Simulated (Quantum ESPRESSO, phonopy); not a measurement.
# Grüneisen parameter of the transverse optical mode of NaF: a power law against a soft-mode law

Sodium fluoride absorbs strongly in the far infrared, where light drives the sodium and fluorine sublattices against each other. Anyone who measures this band under pressure needs to know how fast it moves when the crystal is squeezed, and which law to trust just outside the volumes already known. Here two laws are drawn from five computed volumes and tried on a sixth, 0.97 V₀. The first attempt at the Grüneisen parameter contains an error, which a check exposes and which is then corrected.

## Two laws from one definition

The mode Grüneisen parameter is

γ = −d ln ω / d ln V

**Power law.** Suppose that γ is constant. Integrating from V₀ to V gives

ln(ω/ω₀) = −γ ln(V/V₀), or ω = ω₀(V/V₀)^(−γ)

With X = 100 ln(V/V₀) and Y = 100 ln(ω/ω₀) this is a straight line of slope −γ. The fitted line Y = a + bX is allowed an intercept, and minimises Σ(Y − a − bX)². Setting the derivative with respect to a to zero gives a = Ȳ − bX̄. Putting this into the derivative with respect to b, with u = X − X̄ and w = Y − Ȳ, gives

Σu(w − bu) = 0, so b = Σuw/Σu² = S_xy/S_xx

**Soft-mode law.** The square of the frequency is a force constant over a mass. Take the force constant as a short-range term less a long-range electrostatic term. If the first falls linearly with volume and the second stays fixed, then with v = V/V₀

ω² = ω₀²[1 − k(v − 1)]

The definition gives γ = −(v/2ω²) dω²/dv, which is k/2 at v = 1. Hence k = 2γ₀, which is Cochran's form:

ω² = ω₀²[1 − 2γ₀(v − 1)]

It vanishes at v_c = 1 + 1/(2γ₀). Away from V₀ its Grüneisen parameter is

γ(v) = γ₀v/[1 − 2γ₀(v − 1)]

and differentiation at v = 1 gives

dγ/d ln V = γ₀ + 2γ₀² = γ₀(1 + 2γ₀)

To second order in x = ln v, any smooth mode obeys

ln(ω/ω₀) = −γ₀x − ½(dγ/d ln V)x²

The power law sets the last coefficient to zero, while the soft-mode law makes it large.

**Pressure.** With B₀ = −dP/d ln V,

dω/dP = (dω/d ln V)(d ln V/dP) = (−γω₀)(−1/B₀) = γω₀/B₀

## The computed series

| quantity | symbol | value | unit | origin |
| --- | --- | --- | --- | --- |
| withheld volume over V₀ | v^* | 0.97 | – | setting of the series |
| frequency at V₀ | ω_0 | 226.87 | cm⁻¹ | computed [1] |
| frequency at 0.985 V₀ (first fitted row) | ω_a | 235.63 | cm⁻¹ | computed [1] |
| frequency at 1.05 V₀ (last fitted row) | ω_b | 199.28 | cm⁻¹ | computed [1] |

[1] Computed: Quantum ESPRESSO runs, post-processed by phonopy 4.10.0, DFT PBE, scalar-relativistic, plane waves, GBRV ultrasoft pseudopotentials.

The frequencies are harmonic and belong to the static lattice. The macroscopic electric field is left out, so the mode is the transverse one. Starting structures of one or more of the runs came from the Crystallography Open Database.

Fitted rows; u = X less its mean, w = Y less its mean; the sums of the last two columns are S_xx and S_xy (computed: Quantum ESPRESSO runs, post-processed by phonopy 4.10.0, DFT PBE, scalar-relativistic, plane waves, GBRV ultrasoft pseudopotentials):

| V/V₀ | ω (cm⁻¹) | P (GPa) | X | Y | u | w | u² | u·w |
| --- | --- | --- | --- | --- | --- | --- | --- | --- |
| 0.985 | 235.63 | 0.72 | −1.511 | 3.789 | −3.0736 | 7.9242 | 9.447 | −24.356 |
| 1 | 226.87 | 0.02 | 0.000 | 0.000 | −1.5626 | 4.1352 | 2.442 | −6.462 |
| 1.015 | 218.38 | −0.63 | 1.489 | −3.814 | −0.0736 | 0.3212 | 0.005 | −0.024 |
| 1.03 | 210.09 | −1.23 | 2.956 | −7.684 | 1.3934 | −3.5488 | 1.942 | −4.945 |
| 1.05 | 199.28 | −1.95 | 4.879 | −12.967 | 3.3164 | −8.8318 | 10.999 | −29.290 |
| sum |  |  | 7.813 | −20.676 |  |  | 24.835 | −65.077 |
| mean |  |  | 1.5626 | −4.1352 |  |  |  |  |

## The line and its residuals

b = S_xy/S_xx = (−65.077)/24.835 = −2.620

a = −4.1352 − (−2.620) × 1.5626 = −0.0412

Residuals of the line, Y less (intercept + slope × X) (arithmetic):

| X | Y | line | residual |
| --- | --- | --- | --- |
| −1.511 | 3.789 | 3.9176 | −0.1286 |
| 0.000 | 0.000 | −0.0412 | 0.0412 |
| 1.489 | −3.814 | −3.9424 | 0.1284 |
| 2.956 | −7.684 | −7.7859 | 0.1019 |
| 4.879 | −12.967 | −12.8242 | −0.1428 |

The scatter is found by squaring the five residuals, adding them, dividing by n − 2 = 3 and taking the root:

s = 0.15

Both end rows lie below the line and the three middle rows above it. This is curvature, not random scatter: γ grows with volume.

## First attempt at γ

The cubic cell has a single length, its edge, and V is the cube of that edge. A relative change of volume is therefore three times that of the edge, and the slope is converted with this factor:

γ = −3b = −3 × (−2.620) = 7.86

The bulk modulus follows from the pressures on either side of V₀:

B₀ = −(−0.63 − 0.72)/ln(1.015/0.985) = 45.0 GPa

The pressure coefficient is then

dω/dP = 7.860 × 226.87/45.0 = 39.6 cm⁻¹/GPa

## The check, and the repair

A power law with this γ should pass close to the rows it came from. At 0.985 V₀, where X = −1.511, it gives Y = 7.86 × 1.511, about 12. The table has 3.789, so the law is wrong by a factor of three.

The fault is the conversion. X was already built from the volume, so b is already d ln ω/d ln V. Multiplying by three gives the slope against the edge, −d ln ω/d ln(edge) = 3γ, which is a different quantity. The correct values are

γ = −b = 2.62

dω/dP = 2.62 × 226.87/45.0 = 13.2 cm⁻¹/GPa

The frequencies and pressures at 0.985 and 1.015 V₀ give about 13 cm⁻¹/GPa directly, without any fit.

## Predictions for 0.97 V₀

For the power law,

X∗ = 100 ln 0.97 = −3.046

Y∗ = −0.0412 + (−2.620) × (−3.046) = 7.939

ω∗(pow) = 226.87 × exp(7.939/100) = 245.62 cm⁻¹

The standard error of Y∗, which is the error of ω in per cent, is

σ_pred = s√[1 + 1/n + (X∗ − X̄)²/S_xx] = 0.15 × √(1 + 1/5 + 21.24/24.835) = 0.22

The soft-mode law is drawn through the first and last fitted rows:

c = (199.28² − 235.63²)/(1.05 − 0.985) = −15810/0.065 = −2.432×10⁵ cm⁻²

ω∗(soft) = √[235.63² + c(0.97 − 0.985)] = √(235.63² + 3648) = 243.25 cm⁻¹

v_c = 1.05 − 199.28²/c = 1.21

This last volume is a far extrapolation and no forecast of an instability; it measures how fast the force constant falls. Through v_c = 1 + 1/(2γ₀) it corresponds to γ₀ = 1/[2(v_c − 1)], about 2.3 if v_c is not rounded first.

## How curved is the computed mode?

The ratio −Y/X is the mean γ between V₀ and a given row. It is 3.789/1.511 for the first row and 12.967/4.879 for the last, roughly 2.5 and 2.7; before rounding, the two differ by about 0.15. The midpoints of these two intervals are about 0.03 apart in ln V, so dγ/d ln V is about 5. The power law has zero, and the soft-mode law with γ₀ of about 2.3 has about 13. The computed mode lies between them, somewhat nearer the power law.

| step | symbol | value | unit |
| --- | --- | --- | --- |
| slope, −γ | -γ | −2.620 | – |
| intercept | a | −0.0412 | – |
| scatter about the line | s | 0.15 | – |
| Grüneisen parameter of the power law | γ | 2.62 | – |
| X at the withheld volume | X^* | −3.046 | – |
| predicted frequency, power law | ω^*_pow | 245.62 | cm⁻¹ |
| standard error of Y at the withheld row, which is the error of ω in per cent | σ_pred | 0.22 | – |
| slope of ω² in V/V₀ between the first and last fitted rows | c | −2.432×10⁵ | cm⁻² |
| predicted frequency, soft-mode law | ω^*_soft | 243.25 | cm⁻¹ |
| volume over V₀ at which that law would reach zero | v_c | 1.21 | – |
| bulk modulus from the pressures at 0.985 and 1.015 V₀ | B_0 | 45.0 | GPa |
| pressure coefficient at V₀ | dω/dP | 13.2 | cm⁻¹/GPa |

| quantity | this estimate | held against | unit | estimate less reference |
| --- | --- | --- | --- | --- |
| frequency at 0.97 V₀, power law | 245.62 | 244.48 (a) | cm⁻¹ | +1.1 (+0.5 %) |
| the same, soft-mode law | 243.25 | 244.48 (a) | cm⁻¹ | −1.2 (−0.5 %) |

(a) Full calculation of the withheld volume, by Quantum ESPRESSO runs, post-processed by phonopy 4.10.0, DFT PBE, scalar-relativistic, plane waves, GBRV ultrasoft pseudopotentials.

## Reading the result

The two laws miss by nearly the same amount in opposite directions, so this test as worked does not choose between them. Measured against the whole shift from V₀, about 18 cm⁻¹, each miss is some 6 or 7 %.

The curvature explains the power law's miss. The fitted slope describes the middle of the fitted range, about 0.04 in ln V from the gap being extrapolated. There γ should be lower by about 5 × 0.04 = 0.2, which over a further 1.5 % of volume makes the prediction 0.3 % too high. The line also starts 0.13 % too high at the nearest row. Together these give most of the 0.5 %. The miss is about twice σ_pred, but that error assumes random scatter, and the residuals are systematic.

The soft-mode law fails the other way. At V₀ it gives √(235.63² − 3648), about 1 cm⁻¹ above the computed frequency. The computed ω² therefore sags below the straight line between the end rows and rises above its extension at 0.97 V₀. A likely reason is that ionic repulsion falls off with distance more nearly exponentially than linearly.

The contest is also slightly uneven, because the soft-mode law passes exactly through the nearest row and the power law does not. Moved to pass through that row with its slope unchanged, the power law would miss by about 0.8 cm⁻¹, a small advantage that agrees with the curvature.

## Use in a pressure experiment

For an infrared measurement in a pressure cell, 13.2 cm⁻¹/GPa tells the experimenter what spectral window to allow: a load of 1 GPa should raise the band by about 13 cm⁻¹. For the computed crystal itself the coefficient is a few per cent too high, because near V₀ the local γ is about 2.5. Against a real crystal, two tendencies of this gradient-corrected functional oppose each other: it makes crystals too soft, which inflates a quantity divided by B₀, and it gives low frequencies, which reduce it. Which of them prevails is not settled here.

An error of 10 to 15 % would be 1 to 2 cm⁻¹ at 1 GPa. That is harmless when choosing a window or a step of pressure. It is too much for a pressure gauge, where the same fraction passes straight into the pressure; that use needs a measured calibration at the working temperature.

Measured cost of this study's runs, whether or not they are used above (Quantum ESPRESSO's pw.x, PBE, NaF, 2 atoms, k-mesh 8×8×8, cutoff 45 Ry), all on 4 MPI ranks of Intel Xeon Platinum 8259CL at 2.50GHz (Skylake/Cascade Lake), shared host:

| run | runs | wall time |
| --- | --- | --- |
| cell relaxation | 1 | 11 s |
| SCF | 6 | 3.2 to 3.4 s each |

[This study's Quantum ESPRESSO runs used version 7.5.]
